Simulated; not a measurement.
# MgO (Fm-3m): V_Mg, q = +1, part 2 of 2

One charge state (+1) of a vacancy in MgO (Fm-3m), run in a cell of 54 host atoms with 1 Mg taken out.

Plane-wave PAW DFT, r2SCAN; relaxation and single points of a defect supercell at fixed charge in a uniform background.

So far: The structure; Geometry, r2SCAN.

## 3. Levels and charges at this geometry

Level of this step: plane-wave PAW DFT, r2SCAN; single point of a charged defect supercell on the structure relaxed with r2SCAN; PAW set soft_1.

Defect states can disperse in a cell of this size, so the energy is taken again at a 2×2×2 shifted mesh, on the relaxed structure. This run also reports how far each state near the gap is spread, and the spin density at the nuclei.

The sampling is now a 2×2×2 shifted mesh.

Contents of qp1_M3.point/input.yaml:

```yaml
crystal:
  checkpoint: "../qp1_M3.relax.run"
  host: checkpoint
total_charge: 1
basis:
  ecutwfc: 500
  xc_grid: 2
hamiltonian:
  xc: r2scan
  pseudopotentials: { kind: paw, paw: { folder: soft_1 } }
kpoints:
  mp_grid: { grid: [2, 2, 2], shift: [0.5, 0.5, 0.5] }
magnetization:
  spin_polarized: true
  initial_magnetization: 3
  spin_locking: { lock_magnetization: hard }
scf:
  occupations: { method: fermi_dirac, width: 0.01 }
  max_iter: 80
output:
  forces: true
  eigenvalues: true
  charged_corrections:
    epsilon: 3.24
    static_epsilon: 10.37
    defect_position: [0.666667, 0.666667, 0.333333]
  eigenstates: { localisation: true }
  populations: true
  efg: {}
checkpoint:
  read: "../qp1_M3.relax.run"
  write: "../qp1_M3.point.run"
  compress: false
  write_wavefunctions: false
  write_every: 100000
```

Command:

```
> dft run input.yaml --threads 4 --pin off --max-ram 15073MiB --backend cpu --events-out ev --progress --plain --runs-dir out
```

Numbers of over 12 decimals in the logs are rounded to 6 here.

Output:

```text
[...]
crystal.checkpoint: the structure is that of <dir>, a `relax` run, at its step 6: its result, under r2scan at a charge of 1 e; 53 atoms read, 0 with a starting moment; crystal.structure_sha256 for this input is
[...]
Crystal: 53 atoms, lattice volume = 502.776 Å³
Basis set: ecut = 500 eV, 12675 PW (Γ), exchange–correlation on 144×144×144 points (8 copies of the dense FFT grid, shifted against one another)
Bands: 265, of which v1, the nominal top of the filled ones, is band 211 counted from 1 (210 counted from 0)
Symmetry: 1 space group operations
[...]
k-points: 4 of 8 (time reversal used)
[...]
Stability of the state it starts from, as read at its close in the collinear treatment: not read, because the mixer in use, unlike msr1, does not test its closes by its own steps (another_mixer); its run was given moments
Starting moments: Σ|m| = 3 μB on 53 of 53 sites; this step starts from the density that it was given
[...]
SCF iter  17: F=-65526.381312 eV  HF=-65526.381312 eV  |F-HF|=1.78e-9  |Δ(HF+E_count)|=   6.53e-9  Δρ=1.40e-6 (↑1.05e-6 ↓1.40e-6)  dr2=1.65e-8  dr2_τ=2.86e-10  dr2_m=7.67e-10  M=3.000 μB ∫|m|=3.357 μB  ethr=1.02e-11  ⟨swp⟩=2.4  Hψ=3766  notcnv=0
SCF 1 converged in 17 iterations: F = -65526.381312 eV  dr2 = 1.65e-8
[...]
this state was not tested for a lower state beside it, because the mixer in use, unlike msr1, does not test its closes by its own steps (another_mixer; see scf.mixing.algorithm and scf.lower_state_search)
SCF converged after 17 iterations
Magnetization: 3.0000 μB (212.0000 up, 209.0000 down)
Absolute magnetization: 3.3535 μB (∫|ρ↑−ρ↓|, with the PAW one-centre terms)
[...]
Per-site moments (μB) at R_I (Å): [(0.00111622, 0.845086), (0.082925, 0.867029), (-0.000701467, 0.868159), [... 50 left out ...]
Free energy (F): -65526.381312 eV
[...]
Internal energy: -65526.375870 eV  (E = F + TS)
E sigma→0 (E₀):  -65526.378591 eV
Entropy (-TS):   -0.005442 eV (-0.103 meV/atom)
Fermi energy:    7.225182 (↑ 10.284112, ↓ 7.225182) eV
[...]
--- Forces (eV/Å), atoms counted from 1 ---
  atom   1  Mg    -0.12747066    -0.05302381    -0.03646820
  atom   2  O      0.02408592    -0.03443805    -0.03310943
  [... 6 atoms left out ...]
  atom   9  Mg    -0.06218742     0.05589092    -0.00685047
  [... 3 atoms left out ...]
  atom  13  Mg    -0.01466520    -0.00177961     0.12718180
  [... 7 atoms left out ...]
  atom  21  Mg     0.05612509    -0.01587409    -0.00147878
  [... 6 atoms left out ...]
  atom  28  O     -0.04374858    -0.02868925     0.03421253
  [... 3 atoms left out ...]
  atom  32  O     -0.02991492     0.04781232    -0.05554542
  [... 1 atom left out ...]
  atom  34  O     -0.03331283     0.03814573     0.05678258
  [... 9 atoms left out ...]
  atom  44  O      0.06113249    -0.05297257    -0.00567064
  [... 1 atom left out ...]
  atom  46  O      0.05089744    -0.06784752     0.01056409
  atom  47  Mg    -0.00234246    -0.00102914    -0.13288391
  [... 2 atoms left out ...]
  atom  50  O      0.02149246     0.04356529    -0.02547517
  [... 3 atoms left out ...]
  max |Σ_I F_I| component: 8.45e-3 eV/Å
--- PAW observables at the nuclei: V_zz in 10²¹ V/m², potentials from the cell's mean, atoms counted from 1 ---
  [... 16 lines on atoms farther from the defect left out ...]
  atom   9  Mg V_zz =    +0.268907   η = 0.1088   by run symmetry: allowed
            electrostatic potential = -1105.229777 V   contact ρ = 7811.398497 e/Å³   contact ρ_s (e/Å³): all electrons -0.091148, valence -0.088441
  [... 6 lines on atoms farther from the defect left out ...]
  atom  13  Mg V_zz =    +0.271722   η = 0.1192   by run symmetry: allowed
[...]
atom  21  Mg V_zz =    +0.234027   η = 0.5897   by run symmetry: allowed
[...]
atom  28  O  V_zz =    +6.860930   η = 0.0396   by run symmetry: allowed
[...]
atom  32  O  V_zz =    +5.463486   η = 0.0592   by run symmetry: allowed
[...]
atom  34  O  V_zz =    +6.029973   η = 0.0639   by run symmetry: allowed
[...]
atom  44  O  V_zz =    +5.396234   η = 0.0563   by run symmetry: allowed
[...]
atom  46  O  V_zz =    +5.048565   η = 0.0489   by run symmetry: allowed
[...]
atom  47  Mg V_zz =    +0.270406   η = 0.2067   by run symmetry: allowed
[...]
atom  50  O  V_zz =    +6.858234   η = 0.0402   by run symmetry: allowed
[...]
--- Charged-cell corrections in eV (Makov–Payne, q = +1.000 e, ε = 3.240 of the electrons, 10.370 with the ions) ---
[...]
E_corr1          = +0.807157  (monopole, q²α_M/2εL)
  F Makov-Payne    = n/a  (the rows are of the electrons' constant alone; dft place-levels tells what screens the charge)
[...]
--- Band table (eV; the first three rows and the last of 8) ---
[...]
[... further k-points left out ...]
--- Löwdin populations: 53 sites ---
  site symbol       q [e]    m [muB]
     0     Mg      8.4314    -0.0072
     1      O      7.3682     0.0899
  [... 6 atoms left out ...]
     8     Mg      8.4235    -0.0056
  [... 3 atoms left out ...]
    12     Mg      8.4227    -0.0060
  [... 7 atoms left out ...]
    20     Mg      8.4229    -0.0057
  [... 6 atoms left out ...]
    27      O      7.2106     0.3501
  [... 3 atoms left out ...]
    31      O      7.2357     0.3131
  [... 1 atom left out ...]
    33      O      7.2248     0.3290
  [... 9 atoms left out ...]
    43      O      7.2405     0.3062
  [... 1 atom left out ...]
    45      O      7.2461     0.2979
    46     Mg      8.4228    -0.0059
  [... 2 atoms left out ...]
    49      O      7.2108     0.3496
  [... 3 atoms left out ...]
  spilling = 0.008094 (of n_electrons = 421.000000)
```

It took 3.4 min on 4 threads of Arm Neoverse V1, shared host; peak memory 3.8 GiB.

Under r2SCAN at a 2×2×2 shifted mesh the largest force component on this structure is 0.13 eV/Å, so it isn't at rest in these settings.

States next to the filling edge at the first k-point, on the run's own zero (eigenstates.tsv). The participation number counts the atoms that a state is spread over, of 53; bands count from 0.

| spin | band | energy (eV) | occupation | participation | largest share on | share |
| --- | --- | --- | --- | --- | --- | --- |
| down | 202 | 6.776 | 1.00 | 23.0 | O4 | 0.06 |
| down | 203 | 6.825 | 1.00 | 21.9 | O32 | 0.07 |
| down | 204 | 6.832 | 1.00 | 22.4 | O2 | 0.08 |
| down | 205 | 6.902 | 1.00 | 25.7 | O48 | 0.06 |
| down | 206 | 6.905 | 1.00 | 25.3 | O51 | 0.06 |
| down | 207 | 6.995 | 1.00 | 17.7 | O50 | 0.09 |
| down | 208 | 7.335 | 0.00 | 10.5 | O32 | 0.16 |
| down | 209 | 7.362 | 0.00 | 11.0 | O28 | 0.18 |
| down | 210 | 7.388 | 0.00 | 15.9 | O32 | 0.13 |
| down | 211 | 7.412 | 0.00 | 13.8 | O50 | 0.16 |
| down | 212 | 13.565 | 0.00 | 52.7 | O6 | 0.02 |
| up | 206 | 6.614 | 1.00 | 22.4 | O51 | 0.08 |
| up | 207 | 6.713 | 1.00 | 29.5 | O18 | 0.05 |
| up | 208 | 6.783 | 1.00 | 26.1 | O4 | 0.06 |
| up | 209 | 6.785 | 1.00 | 26.9 | O18 | 0.06 |
| up | 210 | 7.059 | 1.00 | 28.4 | O51 | 0.05 |
| up | 211 | 7.066 | 1.00 | 28.7 | O51 | 0.05 |
| up | 212 | 13.498 | 0.00 | 52.8 | O6 | 0.02 |
| up | 213 | 15.418 | 0.00 | 52.2 | O26 | 0.02 |
| up | 214 | 16.131 | 0.00 | 48.7 | O6 | 0.04 |
| up | 215 | 16.169 | 0.00 | 47.7 | O48 | 0.03 |
| up | 216 | 16.175 | 0.00 | 47.7 | O20 | 0.03 |

Löwdin populations of the atoms near the centre, and their excess over far atoms of the same element, which can also hold differences between inequivalent host sites (the log counts sites from 0):

| atom | distance from the centre (Å) | electrons | excess |
| --- | --- | --- | --- |
| O50 | 2.20 | 7.211 | -0.165 |
| O28 | 2.20 | 7.211 | -0.165 |
| O34 | 2.21 | 7.225 | -0.151 |
| O44 | 2.21 | 7.240 | -0.135 |
| O32 | 2.21 | 7.236 | -0.140 |
| O46 | 2.21 | 7.246 | -0.130 |
| Mg13 | 2.92 | 8.423 | -0.009 |
| Mg47 | 2.93 | 8.423 | -0.009 |

The largest moments in the atoms' spheres: O28 0.31, O50 0.31, O34 0.29, O32 0.28, O44 0.27, O46 0.26 μB.

Contact couplings A = (2/3) μ0 ge μB gN μN ρs / (2S h), for each element's most abundant magnetic isotope:

| atom | isotope | distance from the centre (Å) | contact spin density (e/Å³) | A (MHz) |
| --- | --- | --- | --- | --- |
| O28 | 17O | 2.20 | 0.328 | -9.8 |
| O50 | 17O | 2.20 | 0.328 | -9.8 |
| O34 | 17O | 2.21 | 0.306 | -9.1 |
| O32 | 17O | 2.21 | 0.288 | -8.6 |
| O44 | 17O | 2.21 | 0.281 | -8.4 |
| O46 | 17O | 2.21 | 0.272 | -8.1 |
| O18 | 17O | 4.70 | 0.0781 | -2.3 |
| O24 | 17O | 4.70 | 0.0766 | -2.3 |
| O12 | 17O | 4.70 | 0.0733 | -2.2 |
| O42 | 17O | 4.70 | 0.0707 | -2.1 |

From the caveats of place-levels on the r2SCAN run of this state at a 2×2×2 shifted mesh, each cut to its opening words:

- charge +1 (3 μB): it parts from the run at its places by a charge that spreads by about 1.9 Å along one vector (1.3 Å or more is wide), by its potential at epsilon 3.24, taken [...]
- charge +1 (3 μB): a band-filling correction moves a carrier to the host's band edge, which changes its energy by -0.090 eV
- charge +1 (3 μB): its alignment with the host at atomic sites is doubtful: the cell is too small to show whether the defect's potential has decayed: take a larger one
- charge +1 (3 μB): flagged: stability check not made

## 4. Summary of results

```json
{
 "charge": "+1",
 "total moment": "3.00 μB, locked in the input",
 "energy gained in the first finished relaxation of this state as set up": "1.19 eV, from the randomly displaced start",
 "largest displacement from the ideal sites": "0.11 Å",
 "atoms nearest to the centre": "O 2.20, O 2.20, O 2.21, O 2.21, O 2.21, O 2.21 Å",
 "states at the filling edge": "filled in part",
 "largest moment in an atom's sphere": "0.31 μB on O28; 2 others come within a tenth of that"
}
```

What this shows: At charge +1 the cell relaxes by 1.19 eV from its start (a figure that depends in part on that start) in its first finished relaxation; after the last one (r2SCAN) atoms stand up to 0.11 Å from the ideal sites. place-levels (r2SCAN) holds charge +1 at 3 μB (lowest) and 1 μB (0.12 eV over the lowest), and puts (+1/0) at 0.00 eV (with band filling) above the valence top, with a gap of 5.68 eV. The energy fell by 1.195 eV from the randomly displaced start; against the sites as typed, O46 ends farthest off, by 0.11 Å, once the mean shift is taken out. Against a neutral run at the same places, place-levels reads the difference in charge as wide (1.93 Å where it is widest against the cell, wide from 1.26 Å); the carrier so read can be that of either run. Under r2SCAN at a 2×2×2 shifted mesh, some levels at the filling edge are filled in part, under a smearing of 0.01 eV. Under r2SCAN at a 2×2×2 shifted mesh, the place-levels run that reads this state adds a band-filling term of -0.09 eV, which it does where it finds carriers beyond a band edge of the host. Under r2SCAN the spin or a carrier reads as spread out; as far as it is, those hyperfine couplings shrink as the cell grows and aren't those of a centre alone. Keep in mind: the images are only 8.9 Å apart; r2SCAN makes the gap too small and tends to spread out bound carriers; force components of up to 0.13 eV/Å remain in a run at the final settings.

[Logs are printed without paths, hosts, clocks, repeated set-up lines and the standing remarks that a program may print on its own settings, such as how far it seeks lower states.]

[Hosts, paths, dates, database ids (printed as entryN), source tags and the programs' standing remarks are cut or masked in the printed files.]

[A defect's name tells the site on which it was built; relaxed atoms can leave that site.]

[For some hosts the program warned that the k-mesh of the response run may be too coarse for force constants and the static dielectric constant; such warnings are not shown here.]
